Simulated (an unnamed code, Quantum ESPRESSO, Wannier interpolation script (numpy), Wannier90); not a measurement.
# Fe4N: Hall response at cheaper and tighter settings

Cheaper and tighter settings are run for Fe4N. Which results move, and what do they cost?

Method: PBE, plane waves, spinors with spin–orbit coupling; Wannier interpolation on the unnamed code's states.

Most raw output is cut from this account.

### 1. Starting point

Symmetry: Pm-3m, No. 221, cubic system. The conventional cell has a = 3.674 Å, b = 3.674 Å, c = 3.674 Å, α = 90.00°, β = 90.00°, γ = 90.00°. Nearest to Fe lie 2 N at 1.84 Å. Fe has 12 Fe at 2.60 Å nearest. Nearest to N lie 6 Fe at 1.84 Å. Farther neighbours and most contacts between anions are not listed.

The cell is taken from the Materials Project. The cell comes from a database of computed structures and need not be a phase that has been made.

### 2. SCF on spinors, the unnamed code

Without spin–orbit coupling the anomalous Hall conductivity of a collinear magnet vanishes, so the run uses two-component states. It also sets the energy scale for the windows of the Wannier step. With the coupling on, the direction of the moments lowers the symmetry and decides which components may be finite. A path through the zone is solved too, as a test for the model.

Starting order: parallel moments, majority spin along (0.00, 0.00, 1.00).

input.yaml

```yaml
crystal:
  lattice:
    - [3.673673, 0.0, 0.0]
    - [0.0, 3.673673, 0.0]
    - [0.0, 0.0, 3.673673]
  atoms:
    - { symbol: Fe, position: [0.0, 0.5, 0.5], spin: 2.8, spin_axis: [0.0, 0.0, 1.0] }
    - { symbol: Fe, position: [0.5, 0.5, 0.0], spin: 2.8, spin_axis: [0.0, 0.0, 1.0] }
    - { symbol: Fe, position: [0.5, 0.0, 0.5], spin: 2.8, spin_axis: [0.0, 0.0, 1.0] }
    - { symbol: Fe, position: [0.0, 0.0, 0.0], spin: 2.8, spin_axis: [0.0, 0.0, 1.0] }
    - { symbol: "N", position: [0.5, 0.5, 0.5] }
kpoints:
  mp_grid: { grid: [5, 5, 5] }
  band_path:
    path:
      - [0.0, 0.0, 0.0]
      - [0.0, 0.5, 0.0]
      - [0.5, 0.5, 0.0]
      - [0.0, 0.0, 0.0]
      - [0.5, 0.5, 0.5]
      - [0.0, 0.5, 0.0]
    npoints: 15
scf:
  occupations: { method: fermi_dirac, width: 0.05 }
  n_extra_bands: 45
  max_iter: 120
hamiltonian:
  xc: pbe
  pseudopotentials: { kind: nc_fr }
magnetization:
  noncollinear: true
  spin_orbit: true
basis:
  ecutwfc: 860.0
output:
  write_bands: true
  eigenvalues: true
checkpoint:
  write: ck
```

The run is started by

```sh
$ dft run input.yaml --threads 16 --pin off --max-ram 30720MiB --backend cpu --events-out ev --progress --plain --runs-dir out
```

It took 31 s on 16 threads of Arm Neoverse V2, shared host; peak memory 3.5 GiB; 7 min of CPU time.

This step gave:

```
Fermi energy  : 19.15 eV
magnetization : 9.069 μB
```

The run ends ferromagnetic, in the typed pattern.

The cutoff lies under the one recommended for these potentials, to save time; total energies need not be converged at it.

### 3. The Wannier set

Hall sums need up to millions of k-points, far too many to solve directly. Wannier functions carry the Hamiltonian from a coarse mesh to any point. States in the frozen window are kept exactly on the mesh, and the wide outer window gives the s and p orbitals states to project on.

Trial orbitals: Fe 4s, Fe 4p, Fe 3d, N 2s and N 2p (80 spinor functions). The windows are counted from the Fermi energy of the run before: outer to 48.0 eV above it, frozen to 2.0 eV.

input.yaml, the sections that differ from step 2:

```yaml
kpoints:
  mp_grid: { grid: [5, 5, 5] }
checkpoint:
  read: ck
  post_process_only: true
output:
  wannier:
    kmesh: [3, 3, 3]
    projections:
      - { species: Fe, l: s, shell: 4 }
      - { species: Fe, l: p, shell: 4 }
      - { species: Fe, l: d, shell: 3 }
      - { species: "N", l: s, shell: 2 }
      - { species: "N", l: p, shell: 2 }
    seedname: w
    disentanglement: { window: [0.56, 67.15], frozen_window: [0.56, 21.15] }
# crystal, scf, hamiltonian, magnetization, basis: as in step 2
```

Elapsed: 24 s, on 16 threads; peak memory 2.5 GiB.

The run warns that some states missed the solver's threshold; the test on the path below shows whether that reached the model.

The run wrote the overlaps, projections and energies for the next step.

### 4. Sums over the zone

Now the model is summed over the zone. Several meshes show the convergence; the finer ones use the symmetry of the state to skip equivalent points.

A script picks the subspace from the projections, lowers the spread by a short descent, and takes spin and orbital operators from the orthonormalised projections. Pairs of states closer than 0.02 eV are damped in the spin and orbital sums (the key broadening serves the optics alone). Meshes are rounded to multiples of the Wannier mesh, and the results are averaged over the point group, which imposes its zeros and equalities. The tops of the windows are set anew from the energies on the Wannier mesh. The key l_leaves_out drops the listed p shells from the orbital operator. Vectors are given as (σ_yz, σ_zx, σ_xy). The axis is that of the majority spin, which the programs print as a positive magnetization (up less down electrons); the magnetic moment of electrons points against their spin, so papers that count along it give the other sign.

berry.in

```
seed = w
model = projections
fermi_energy = 19.14803
temperature = 300
threads = 16
electrons = 37
moments = -0.000 -0.000 2.009  -0.000 0.000 2.009  -0.000 0.000 2.009  0.000 0.000 2.837  0.000 -0.000 0.829
meshes = 27 27 27  57 57 57  87 87 87
reduce_mesh = true
outer_window = 0.56 67.09
frozen_window = 0.56 21.15
subspace_iterations = 15
spread_steps = 150
start = atomic
l_leaves_out = 5 6 7 8  # p shells of the metals
broadening = 0.1
plane = -0.5 -0.5 -0.0  1 0 0  0 1 0
plane_points = 61
node_window = 0.2
node_mesh = 10
tight_binding_limit = true
bands_file = bands.tsv
path = 0 0 0  0 0.5 0  0.5 0.5 0  0 0 0  0.5 0.5 0.5  0 0.5 0
check_window = 1.5
```

The run is started by

```sh
$ python berry.py berry.in
```

Run time: 4.9 min. Hardware: 16 threads; peak memory 0.95 GiB.

The model follows the run's bands within 1.5 eV of the Fermi energy to 26 meV r.m.s. and 277 meV at worst, inside the 50 and 400 meV that were set as limits.

On the meshes from coarse to fine the Hall conductivity along the spin axis at 300 K reads -1460, -1647 and -1551 S/cm. The last step changes it by about 6 %.

On the meshes from coarse to fine the spin Hall component z:xy at 300 K reads 19, 15 and 8 (hbar/e) S/cm. The value is small, and the last step changes it by about 7.

T = 300 K, mesh [87, 87, 87]. The anomalous Hall conductivity, xy by shift of the Fermi energy, zero at the neutral filling:

```tsv
shift of the Fermi energy (eV)	anomalous Hall conductivity, xy (S/cm)
-1.50	-643
-1.40	-1090
-1.35	-837
-1.25	-202
-1.20	-95.2
-1.10	-140
-1.00	-432
-0.95	-501
-0.85	-648
-0.75	-776
-0.70	-594
-0.60	-188
-0.55	-146
-0.45	-172
-0.35	-157
-0.30	-270
-0.20	-1147
-0.10	-1418
-0.05	-1456
0.00	-1551
0.05	-1704
0.10	-1479
0.20	-861
0.30	-806
0.35	-551
0.45	-624
0.55	-674
0.60	-770
0.70	-630
0.75	-588
0.85	-728
0.95	-352
1.00	-117
1.10	-101
1.20	-446
1.25	-682
1.35	-697
1.40	-369
1.50	151
```

T = 300 K, mesh [87, 87, 87]. The spin Hall conductivity, z:xy by shift of the Fermi energy, zero at the neutral filling:

```tsv
shift of the Fermi energy (eV)	spin Hall conductivity, z:xy ((hbar/e) S/cm)
-1.50	-230
-1.40	-363
-1.30	-156
-1.20	21.8
-1.10	186
-1.00	348
-0.90	449
-0.80	66.8
-0.65	-94.9
-0.55	-82.6
-0.45	-18.3
-0.35	-3.7
-0.25	-149
-0.15	-278
-0.05	-83.1
0.00	8.3
0.05	9.6
0.15	-181
0.25	-218
0.35	-152
0.45	-98
0.55	-107
0.65	-67.1
0.80	-232
0.90	-202
1.00	-55.1
1.10	47.2
1.20	-55.1
1.30	-170
1.40	-14.2
1.50	195
```

### 5. Self-consistent run, the unnamed code

The chain is run anew with the cutoff, the self-consistent mesh, the Wannier mesh and the top of the frozen window raised together, so their effects aren't told apart.

Starting order: parallel moments, majority spin along (0.00, 0.00, 1.00).

input.yaml, the sections that differ from step 3:

```yaml
kpoints:
  mp_grid: { grid: [6, 6, 6] }
  band_path:
    path:
      - [0.0, 0.0, 0.0]
      - [0.0, 0.5, 0.0]
      - [0.5, 0.5, 0.0]
      - [0.0, 0.0, 0.0]
      - [0.5, 0.5, 0.5]
      - [0.0, 0.5, 0.0]
    npoints: 15
basis:
  ecutwfc: 980.0
output:
  write_bands: true
  eigenvalues: true
checkpoint:
  write: ck
# crystal, scf, hamiltonian, magnetization: as in step 3
```

The run is started by

```sh
$ dft run input.yaml --threads 16 --pin off --max-ram 30720MiB --backend cpu --events-out ev --progress --plain --runs-dir out
```

Run time: 46 s. Hardware: 16 threads; peak memory 4 GiB; 11 min of CPU time.

Numbers from this step:

```yaml
fermi_energy: 19.10 eV
magnetization: 9.290 μB
```

The run ends ferromagnetic, in the typed pattern.

Against the run before, the free energy moves by -781 meV an atom.

### 6. The Wannier set

The Wannier step is made anew for this run.

Trial orbitals: Fe 4s, Fe 4p, Fe 3d, N 2s and N 2p (80 spinor functions). The windows are counted from the Fermi energy of the run before: outer to 48.0 eV above it, frozen to 3.0 eV.

input.yaml, the sections that differ from step 5:

```yaml
kpoints:
  mp_grid: { grid: [6, 6, 6] }
checkpoint:
  read: ck
  post_process_only: true
output:
  wannier:
    kmesh: [4, 4, 4]
    projections:
      - { species: Fe, l: s, shell: 4 }
      - { species: Fe, l: p, shell: 4 }
      - { species: Fe, l: d, shell: 3 }
      - { species: "N", l: s, shell: 2 }
      - { species: "N", l: p, shell: 2 }
    seedname: w
    disentanglement:
      window: [0.55, 67.1]
      frozen_window: [0.55, 22.1]
      conv_tol: 1.0e-07
      mix: 1.0
    minimise: true
    conv_tol: 1.0e-05
    max_iter: 1500
    write_tb: true
    ahc: { kmesh: [12, 12, 12], sigma_tolerance_s_per_cm: 50.0 }
# crystal, scf, hamiltonian, magnetization, basis: as in step 5
```

The job ended after 3.2 min (16 threads; peak memory 5 GiB).

Numbers from this step:

| Item | Value |
| --- | --- |
| gauge-invariant spread | 43.01 Å² |
| total spread | 54.84 Å² |
| line searches of the spread | 75 |
| subspace iterations | 65 |
| mean miss of frozen states between mesh points | 0.002336 eV |

The run warns that some states missed the solver's threshold; the test on the path below shows whether that reached the model.

### 7. Interpolation on dense meshes

The script again builds its own model from the overlaps and sums it.

berry.in

```
seed = w
model = projections
fermi_energy = 19.10382
temperature = 300
threads = 16
electrons = 37
moments = -0.000 0.000 2.081  -0.000 0.000 2.081  0.000 -0.000 2.081  0.000 0.000 2.829  0.000 0.000 0.855
meshes = 28 28 28  56 56 56  84 84 84
reduce_mesh = true
outer_window = 0.55 66.88
frozen_window = 0.55 22.10
subspace_iterations = 15
spread_steps = 150
start = atomic
l_leaves_out = 5 6 7 8  # p shells of the metals
broadening = 0.2
plane = -0.5 -0.5 -0.0  1 0 0  0 1 0
plane_points = 61
node_window = 0.2
node_mesh = 10
tight_binding_limit = true
bands_file = bands.tsv
path = 0 0 0  0 0.5 0  0.5 0.5 0  0 0 0  0.5 0.5 0.5  0 0.5 0
check_window = 1.5
```

The run is started by

```sh
$ python berry.py berry.in
```

It took 4.9 min on 16 threads; peak memory 1.1 GiB.

The model follows the run's bands within 1.5 eV of the Fermi energy to 4.6 meV r.m.s. and 54 meV at worst, inside the 50 and 400 meV that were set as limits.

On the meshes from coarse to fine the Hall conductivity along the spin axis at 300 K reads -1177, -1412 and -1349 S/cm. The last step changes it by about 5 %.

On the meshes from coarse to fine the spin Hall component z:xy at 300 K reads -2, -1 and -4 (hbar/e) S/cm. The value is small, and the last step changes it by about 3.

### 8. The state with spin–orbit coupling, the unnamed code

Starting order: parallel moments, majority spin along (0.00, 0.00, 1.00).

input.yaml, the sections that differ from step 6:

```yaml
kpoints:
  mp_grid: { grid: [7, 7, 7] }
  band_path:
    path:
      - [0.0, 0.0, 0.0]
      - [0.0, 0.5, 0.0]
      - [0.5, 0.5, 0.0]
      - [0.0, 0.0, 0.0]
      - [0.5, 0.5, 0.5]
      - [0.0, 0.5, 0.0]
    npoints: 15
basis:
  ecutwfc: 1220.0
output:
  write_bands: true
  eigenvalues: true
checkpoint:
  write: ck
# crystal, scf, hamiltonian, magnetization: as in step 6
```

The run is started by

```sh
$ dft run input.yaml --threads 16 --pin off --max-ram 30720MiB --backend cpu --events-out ev --progress --plain --runs-dir out
```

Run time: 71 s. Hardware: 16 threads; peak memory 5.4 GiB.

Numbers from this step:

```yaml
fermi_energy: 19.11 eV
magnetization: 8.966 μB
```

The run ends ferromagnetic, in the typed pattern.

Against the run before, the free energy moves by -140 meV an atom.

### 9. Wannier functions

Trial orbitals: Fe 4s, Fe 4p, Fe 3d, N 2s and N 2p (80 spinor functions). The windows are counted from the Fermi energy of the run before: outer to 48.0 eV above it, frozen to 4.0 eV.

input.yaml, the sections that differ from step 8:

```yaml
kpoints:
  mp_grid: { grid: [7, 7, 7] }
checkpoint:
  read: ck
  post_process_only: true
output:
  wannier:
    kmesh: [5, 5, 5]
    projections:
      - { species: Fe, l: s, shell: 4 }
      - { species: Fe, l: p, shell: 4 }
      - { species: Fe, l: d, shell: 3 }
      - { species: "N", l: s, shell: 2 }
      - { species: "N", l: p, shell: 2 }
    seedname: w
    disentanglement:
      window: [0.54, 67.11]
      frozen_window: [0.54, 23.11]
      conv_tol: 1.0e-07
      mix: 1.0
    minimise: true
    conv_tol: 1.0e-05
    max_iter: 1500
    write_tb: true
    ahc: { kmesh: [15, 15, 15], sigma_tolerance_s_per_cm: 50.0 }
# crystal, scf, hamiltonian, magnetization, basis: as in step 8
```

Wall time 4.5 min (16 threads); peak memory 6.5 GiB.

Numbers from this step:

* gauge-invariant spread: 44.34 Å²
* total spread: 56.46 Å²
* line searches of the spread: 82
* subspace iterations: 90
* mean miss of frozen states between mesh points: 0.001920 eV

The run warns that some states missed the solver's threshold; the test on the path below shows whether that reached the model.

### 10. Berry-phase sums

berry.in

```
seed = w
model = projections
fermi_energy = 19.10621
temperature = 300
threads = 16
electrons = 37
moments = -0.000 0.000 1.980  0.000 0.000 1.979  0.000 0.000 1.980  0.000 0.000 2.833  -0.000 0.000 0.802
meshes = 25 25 25  55 55 55  85 85 85
reduce_mesh = true
outer_window = 0.54 66.91
frozen_window = 0.54 23.11
subspace_iterations = 15
spread_steps = 150
start = atomic
broadening = 0.2
plane = -0.0 -0.5 -0.5  0 1 0  0 0 1
plane_points = 61
node_window = 0.2
node_mesh = 10
tight_binding_limit = true
bands_file = bands.tsv
path = 0 0 0  0 0.5 0  0.5 0.5 0  0 0 0  0.5 0.5 0.5  0 0.5 0
check_window = 1.5
```

The run is started by

```sh
$ python berry.py berry.in
```

It took 6.1 min on 16 threads; peak memory 2.2 GiB.

The model follows the run's bands within 1.5 eV of the Fermi energy to 2.8 meV r.m.s. and 32 meV at worst, inside the 50 and 400 meV that were set as limits.

On the meshes from coarse to fine the Hall conductivity along the spin axis at 300 K reads -1221, -1406 and -1308 S/cm. The last step changes it by about 8 %.

On the meshes from coarse to fine the spin Hall component z:xy at 300 K reads 70, 93 and 80 (hbar/e) S/cm. The last step changes it by about 17 %, so the sum is not converged.

### 11. The runs together

```tsv
run	Hall conductivity along the spin axis (S/cm)	spin Hall conductivity ((hbar/e) S/cm)	miss along the path near the Fermi energy, r.m.s. (eV)	core-minutes
860 eV, SCF 5×5×5, Wannier 3×3×3	-1551	8	0.0256	93
980 eV, SCF 6×6×6, Wannier 4×4×4	-1349	-4	0.00464	143
1220 eV, SCF 7×7×7, Wannier 5×5×5	-1308	80	0.00282	188
```

The runs together. The anomalous Hall conductivity by shift of the Fermi energy, zero at the neutral filling:

```tsv
shift of the Fermi energy (eV)	860 eV, SCF 5×5×5, Wannier 3×3×3 (S/cm)	980 eV, SCF 6×6×6, Wannier 4×4×4 (S/cm)	1220 eV, SCF 7×7×7, Wannier 5×5×5 (S/cm)
-1.50	-643	-343	-482
-1.40	-1090	-1020	-1174
-1.30	-503	-589	-709
-1.20	-95.2	-78.6	-169
-1.10	-140	41.4	-218
-1.00	-432	-132	100
-0.90	-656	-553	-328
-0.80	-686	-523	-762
-0.65	-319	-796	-838
-0.55	-146	-375	-346
-0.45	-172	-239	-285
-0.35	-157	-267	-552
-0.25	-698	-515	-541
-0.15	-1374	-1350	-1344
-0.05	-1456	-1491	-1318
0.00	-1551	-1349	-1308
0.05	-1704	-1262	-1344
0.15	-1087	-1019	-1040
0.25	-832	-841	-862
0.35	-551	-715	-628
0.45	-624	-668	-756
0.55	-674	-767	-715
0.65	-778	-698	-791
0.80	-685	-581	-578
0.90	-616	-666	-641
1.00	-117	-522	-303
1.10	-101	-234	-174
1.20	-446	-191	-444
1.30	-813	-672	-769
1.40	-369	-931	-462
1.50	151	-180	30.9
```

### 12. What came out

* Hall conductivity along the spin axis, 860 eV, SCF 5×5×5, Wannier 3×3×3: -1551 S/cm
* Hall conductivity along the spin axis, 980 eV, SCF 6×6×6, Wannier 4×4×4: -1349 S/cm
* Hall conductivity along the spin axis, 1220 eV, SCF 7×7×7, Wannier 5×5×5: -1308 S/cm

In words: From the first to the last of the runs compared the Hall conductivity along the spin axis goes from -1551 to -1308 S/cm, at 2.0 times the cost; the last two runs differ by about 41, less than the last mesh step of their own sums (98), so at the Fermi energy no effect of these settings is shown. In doubt for 860 eV, SCF 5×5×5, Wannier 3×3×3: the spin Hall value (on the coarsest mesh the averaging over the point group removed a part that isn't small against it). In doubt for 980 eV, SCF 6×6×6, Wannier 4×4×4: the spin Hall value (on the coarsest mesh the averaging over the point group removed a part that isn't small against it). In doubt for 1220 eV, SCF 7×7×7, Wannier 5×5×5: the spin Hall value (not converged in the mesh). The key l_leaves_out is set in some of the runs alone, so the orbital Hall values in their logs rest on different operators. The spin Hall value goes 8? → -4? → 80? (? marks a value in doubt). Some of the Wannier steps also ran the program's own minimisation, which adds to their cost and isn't used in the sums. Even the last cutoff lies under the one recommended for the potentials. The net moment goes 9.07 → 9.29 → 8.97 μB, and the miss along the path 26 → 4.6 → 2.8 meV. Only the intrinsic part is computed; wherever there are carriers, scattering adds side-jump and skew parts of either sign. The typed magnetic state was kept; it was not shown to be the lowest, and a real sample may order otherwise. The cell comes from a database of computed structures and need not be a phase that has been made.

[Logs and program files are shortened in this print: banners, set-up blocks, solver, clock and traceback lines can be left out without a mark of their own.]

[Logs are printed without paths, hosts, clocks, repeated set-up lines and the standing remarks that a program may print on its own settings, such as how far it seeks lower states.]

[Hosts, paths, dates, database ids (printed as entryN), source tags and the programs' standing remarks are cut or masked in the printed files.]

[Where a cell is said to come from a database of computed structures, the database is the Materials Project.]

[Lattice constants of own cells that a recipe calls measured were typed without a cited source.]

[This study's Quantum ESPRESSO runs used version 7.5.]
